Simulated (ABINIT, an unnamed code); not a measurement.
# BaO2 (I4/mmm): G0W0 with ABINIT, start to end

Aim: the G0W0 gap of BaO2 (I4/mmm) on LDA, step by step.

Method: LDA and many-body steps on it, plane waves, in ABINIT 10.8.3.

## (1) The starting structure

The structure is tetragonal, space group I4/mmm (No. 139). Conventional cell: a = 3.802 Å, b = 3.802 Å, c = 6.779 Å, α = 90.00°, β = 90.00°, γ = 90.00°. Ba has 10 O at 2.65 to 2.79 Å nearest. O has 1 O at 1.48 Å and 5 Ba at 2.65 to 2.79 Å nearest. Farther neighbours and most contacts between anions are not listed.

The cell and positions come from the Crystallography Open Database and are kept as given unless a step says otherwise. Spin-orbit coupling is left out unless a step names it.

## (2) Ground state

This step: ABINIT 10.8.3; DFT, LDA, plane waves, norm-conserving pseudopotentials.

The ground-state density comes first.

Contents of run.abi:

```
acell 3*1.0 Angstrom
rprim 
  -1.900800000000 1.900800000000 3.389300000000
  1.900800000000 -1.900800000000 3.389300000000
  1.900800000000 1.900800000000 -3.389300000000
ntypat 2
znucl 56 8
natom 3
typat 1 2 2
xred 
  0.000000000000 0.000000000000 0.000000000000
  0.390700000000 0.390700000000 0.000000000000
  0.609300000000 0.609300000000 0.000000000000
pp_dirpath "pseudos"
pseudos "Ba.upf, O.upf"
ecut 36
ngkpt 8 8 8
nshiftk 1
shiftk 0 0 0
kptopt 1
chksymbreak 0
nband 16
occopt 1
tolvrs 1e-10
nstep 60
prtwf 0
optforces 0
optstress 0
indata_prefix "in"
outdata_prefix "out"
tmpdata_prefix "tmp"
```

Run with:

```bash
OMP_NUM_THREADS=1 mpirun -n 4 abinit run.abi > log
```

Numbers of over 12 decimals in the logs are rounded to 6 here.

Log:

```text
.Version 10.8.3 of ABINIT. v10.8.2 released Aug 2026.

 Symmetries : space group I4/m m m (#139); Bravais tI (body-center tetrag.)
================================================================================
 Values of the parameters that define the memory need of the present run
     intxc =       0    ionmov =       0      iscf =       7    lmnmax =       6
     lnmax =       6     mgfft =      48  mpssoang =       3    mqgrid =    3001
     natom =       3  nloc_mem =       1    nspden =       1   nspinor =       1
    nsppol =       1      nsym =      16    n1xccc =    2501    ntypat =       2
    occopt =       1   xclevel =       1
-    mband =          16        mffmem =           1         mkmem =          15
       mpw =        3433          nfft =      110592          nkpt =          59
================================================================================
  Rough estimation (10% accuracy) of disk space for files :
================================================================================

--------------------------------------------------------------------------------
------------- Echo of variables that govern the present computation ------------
--------------------------------------------------------------------------------
 -outvars: echo values of preprocessed input variables --------
            acell      1.8897261259E+00  1.8897261259E+00  1.8897261259E+00 Bohr

      chksymbreak           0
             ecut      3.60000000E+01 Hartree
-          fftalg         312

              ixc       -1012
              kpt      0.00000000E+00  0.00000000E+00  0.00000000E+00
                       1.25000000E-01  0.00000000E+00  0.00000000E+00
                       2.50000000E-01  0.00000000E+00  0.00000000E+00
                       3.75000000E-01  0.00000000E+00  0.00000000E+00
                       5.00000000E-01  0.00000000E+00  0.00000000E+00
                       1.25000000E-01  1.25000000E-01  0.00000000E+00
                       2.50000000E-01  1.25000000E-01  0.00000000E+00
                       3.75000000E-01  1.25000000E-01  0.00000000E+00
                       5.00000000E-01  1.25000000E-01  0.00000000E+00
   [... 39 further rows ...]
                       5.00000000E-01  5.00000000E-01  2.50000000E-01
                      -3.75000000E-01  5.00000000E-01  2.50000000E-01
                       outvar_i_n : Printing only first  50 k-points.
         kptrlatt        8    0    0      0    8    0      0    0    8
          kptrlen      5.74718627E+01
P           mkmem          15
            natom           3
            nband          16
            ngfft          48      48      48
             nkpt          59
            nstep          60
             nsym          16
           ntypat           2
              occ      2.000000  2.000000  2.000000  2.000000  2.000000  2.000000
                       2.000000  2.000000  2.000000  2.000000  2.000000  0.000000
                       0.000000  0.000000  0.000000  0.000000
        optforces           0
        optstress           0
            prtwf           0
            rprim     -1.9008000000E+00  1.9008000000E+00  3.3893000000E+00
[...]
spgroup         139

           tolvrs      1.00000000E-10

             xred      0.0000000000E+00  0.0000000000E+00  0.0000000000E+00
[...]
znucl       56.00000    8.00000

================================================================================

 chkinp: Checking input parameters for consistency.

================================================================================
== DATASET  1 ==================================================================
-   mpi_nproc: 4, omp_nthreads: 1 (-1 if OMP is not activated)

--- !DatasetInfo
iteration_state: {dtset: 1, }
dimensions: {natom: 3, nkpt: 59, mband: 16, nsppol: 1, nspinor: 1, nspden: 1, mpw: 3433, }
cutoff_energies: {ecut:  36.0, pawecutdg:  -1.0, }
electrons: {nelect:   2.20000000E+01, charge:   0.00000000E+00, occopt:   1.00000000E+00, tsmear:   1.00000000E-02, }

 Real(R)+Recip(G) space primitive vectors, cartesian coordinates (Bohr,Bohr^-1):
 R(1)= -3.5919914  3.5919914  6.4048488  G(1)=  0.0000000  0.1391986  0.0780659
 R(2)=  3.5919914 -3.5919914  6.4048488  G(2)=  0.1391986  0.0000000  0.0780659
 R(3)=  3.5919914  3.5919914 -6.4048488  G(3)=  0.1391986  0.1391986  0.0000000
 Unit cell volume ucvol=  3.3055174E+02 bohr^3
 Angles (23,13,12)=  1.27868841E+02  1.27868841E+02  7.68375972E+01 degrees

 getcut: wavevector=  0.0000  0.0000  0.0000  ngfft=  48  48  48
         ecut(hartree)=     36.000   => boxcut(ratio)=   2.17452

--- Pseudopotential description ------------------------------------------------
- Ba Generated using ONCVPSP code by D. R. Hamann
- 56.00000  10.00000  180309                  znucl, zion, pspdat
12 -1012 2 -1 1912                            pspcod,pspxc,lmax,lloc,mmax
     nproj     2     2     2
  pspatm : epsatm=   25.95172157
         --- l  ekb(1:nproj) -->
[...]
pspatm: atomic psp has been read  and splines computed

- O Generated using ONCVPSP code by D. R. Hamann
-  8.00000   6.00000  201201                  znucl, zion, pspdat
12 -1012 2 -1 926                             pspcod,pspxc,lmax,lloc,mmax
     nproj     2     2     1
  pspatm : epsatm=    6.27558587
         --- l  ekb(1:nproj) -->
[...]
2   -1.033686
 pspatm: atomic psp has been read  and splines computed

   8.47063653E+02                                ecore*ucvol(ha*bohr**3)
--------------------------------------------------------------------------------

_setup2: Arith. and geom. avg. npw (full set) are    3409.990    3409.980

================================================================================

--- !BeginCycle
iteration_state: {dtset: 1, }
solver: {iscf: 7, nstep: 60, nline: 4, wfoptalg: 0, }
tolerances: {tolvrs: 1.00E-10, }

     iter   Etot(hartree)      deltaE(h)  residm     vres2
 ETOT  1  -61.108690694650    -6.111E+01 8.252E-02 6.088E+02
 ETOT  2  -61.148514691598    -3.982E-02 1.393E-02 5.103E+02
 ETOT  3  -61.234685595930    -8.617E-02 6.089E-03 2.114E+01
 ETOT  4  -61.237090628793    -2.405E-03 1.821E-03 1.168E+00
 ETOT  5  -61.237237173486    -1.465E-04 1.245E-03 1.704E-03
 ETOT  6  -61.237237475734    -3.022E-07 1.153E-03 6.838E-05
 ETOT  7  -61.237237480333    -4.599E-09 5.825E-04 1.272E-06
 ETOT  8  -61.237237480389    -5.656E-11 2.942E-04 1.386E-08
 ETOT  9  -61.237237480390    -4.832E-13 1.029E-04 9.393E-10
 ETOT 10  -61.237237480388     1.592E-12 1.299E-04 1.534E-11

 At SCF step   10       vres2   =  1.53E-11 < tolvrs=  1.00E-10 =>converged.

--- !ResultsGS
iteration_state: {dtset: 1, }
comment   : Summary of ground state results
lattice_vectors:
- [ -3.5919914,   3.5919914,   6.4048488, ]
- [  3.5919914,  -3.5919914,   6.4048488, ]
- [  3.5919914,   3.5919914,  -6.4048488, ]
lattice_lengths: [   8.17477,    8.17477,    8.17477, ]
lattice_angles: [127.869, 127.869,  76.838, ] # degrees, (23, 13, 12)
lattice_volume:   3.3055174E+02
convergence: {deltae:  1.592E-12, res2:  1.534E-11, residm:  1.299E-04, diffor:  0.000E+00, }
etotal    :  -6.12372375E+01
entropy   :   0.00000000E+00
fermie    :   1.96558163E-01
cartesian_stress_tensor: null
pressure_GPa: null
xred      :
- [  0.0000E+00,   0.0000E+00,   0.0000E+00, Ba]
- [  3.9070E-01,   3.9070E-01,   1.9288E-18,  O]
- [  6.0930E-01,   6.0930E-01,   3.0080E-18,  O]
cartesian_forces: null
force_length_stats: {min: null, max: null, mean: null, }

 Integrated electronic density in atomic spheres:
 ------------------------------------------------
 Atom  Sphere_radius  Integrated_density
[...]
2        2.00000          6.23957503
    3        2.00000          6.23957503
================================================================================

 ----iterations are completed or convergence reached----

 Mean square residual over all n,k,spin=   45.679E-08; max=  12.991E-05
 reduced coordinates (array xred) for    3 atoms
       0.000000000000      0.000000000000      0.000000000000
       0.390700000000      0.390700000000      0.000000000000
       0.609300000000      0.609300000000      0.000000000000
 rms dE/dt=  0.0000E+00; max dE/dt=  0.0000E+00; dE/dt below (all hartree)
    1       0.000000000000      0.000000000000      0.000000000000
    2       0.000000000000      0.000000000000      0.000000000000
    3       0.000000000000      0.000000000000      0.000000000000

 cartesian coordinates (angstrom) at end:
    1      0.000000     0.000000     0.000000
    2     -0.000000     0.000000     2.648399
    3     -0.000000     0.000000     4.130201
 length scales=  1.889726125908  1.889726125908  1.889726125908 bohr
              =  1.000000000000  1.000000000000  1.000000000000 angstroms
 prteigrs : about to open file out_EIG
 Fermi (or HOMO) energy (hartree) =   0.19656   Average Vxc (hartree)=  -0.39445
 Eigenvalues (hartree) for nkpt=  59  k points:
 kpt#   1, nband= 16, wtk=  0.00195, kpt=  0.0000  0.0000  0.0000 (reduced coord)
  -0.76813   -0.55559   -0.31823   -0.20323   -0.20320   -0.20320   -0.04007    0.06688
   0.06688    0.15235    0.15235    0.31376    0.35976    0.37786    0.46132    0.46376
 prteigrs : prtvol=0 or 1, do not print more k-points.

--- !EnergyTerms
iteration_state     : {dtset: 1, }
comment             : Components of total free energy in Hartree
kinetic             :  2.83614896951190E+01
hartree             :  1.23385834815488E+01
xc                  : -1.48899180465248E+01
Ewald energy        : -4.73571311434164E+01
psp_core            :  2.56257506019784E+00
local_psp           : -4.06444487143505E+01
non_local_psp       : -1.60838781296223E+00
total_energy        : -6.12372374803882E+01
total_energy_eV     : -1.66635012171571E+03
band_energy         : -3.72356379316837E+00

== END DATASET(S) ==============================================================
================================================================================

 -outvars: echo values of variables after computation  --------
           etotal     -6.1237237480E+01
            nband          16
             nkpt          59
          spgroup         139
 [... the other variables as echoed above ...]

 Calculation completed.
```

Elapsed: 25 s, on 4 MPI ranks of Intel Xeon 6975P-C (Granite Rapids), shared host; peak memory 0.41 GiB; 99 s of CPU time.

Numbers from this step:

| Property | Result |
| --- | --- |
| total energy | -1666.3501 eV |
| gap | 1.995 eV |
| k of the valence top | 0.5, 0.5, 0.5 |
| k of the conduction bottom | 0.5, 0.5, 0.5 |
| least direct gap | 1.995 eV |

The gap is direct, at (0.500, 0.500, 0.500).

(Continued in part 2 of 3.)

[Paths, hosts, dates, memory and timing lines, banners, echoed tables and standing remarks are left out of the program output.]

[Logs are printed without paths, hosts, clocks, repeated set-up lines and the standing remarks that a program may print on its own settings, such as how far it seeks lower states.]

[Runs of the session that timed out or met a known fault of the program may be left out.]

[Hosts, paths, dates, database ids (printed as entryN), source tags and the programs' standing remarks are cut or masked in the printed files.]

[G0W0 gaps are taken among the corrected bands and points alone; a level outside them can change the order at an edge.]

[Where the unnamed code stands beside ABINIT at settings called matched, ABINIT's density can come from a denser mesh and the files from another edition; pairs whose starting gaps differed by over 0.03 eV were left out, so agreement reads better than it is.]
